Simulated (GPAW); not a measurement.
Computed results, one entry a study.

```xyz
2
Lattice="0.000 2.725 2.725 2.725 0.000 2.725 2.725 2.725 0.000" Properties=species:S:1:pos:R:3 pbc="T T T" subject="Optical response of AlP" method="DFT, PBE, plane-wave PAW (GPAW data sets), scalar-relativistic, RPA, optical limit (and 2 further levels or steps)" program="GPAW 26.7.0" settings_of_one_run="response mesh 11×11×11, line width 0.15 eV, local field cutoff 50 eV, cutoff 500 eV, RPA kernel" cost="3 runs, 23 s in all on 1 thread of Intel Xeon Platinum 8488C (Sapphire Rapids), shared host (the runs of this entry)" notes="The database entry behind the starting cell differs from later determinations by our own check (0.1 to 0.3 % short, probably kX units). Excitons and phonon-assisted transitions are missing; PBE gaps are as a rule too small, which pulls the onset down and ε∞ up. Distinct maxima of Im ε, read by a parabola through the highest points, lie at 4.52 eV (21) and 5.66 eV (14)." electronic_dielectric_constant_eps_infinity_mean_over_x_y_and_z_by_symmetry_where_fewer_were_run_rpa="7.62" main_peak_of_im_epsilon_first_axis="4.52 eV"
P     4.088    4.088    4.088
Al    0.000    0.000    0.000
```

[Machine, clock and banner lines and Python warnings are left out of the logs.]

[Logs are printed without paths, hosts, clocks, repeated set-up lines and the standing remarks that a program may print on its own settings, such as how far it seeks lower states.]

[Hosts, paths, dates, database ids (printed as entryN), source tags and the programs' standing remarks are cut or masked in the printed files.]
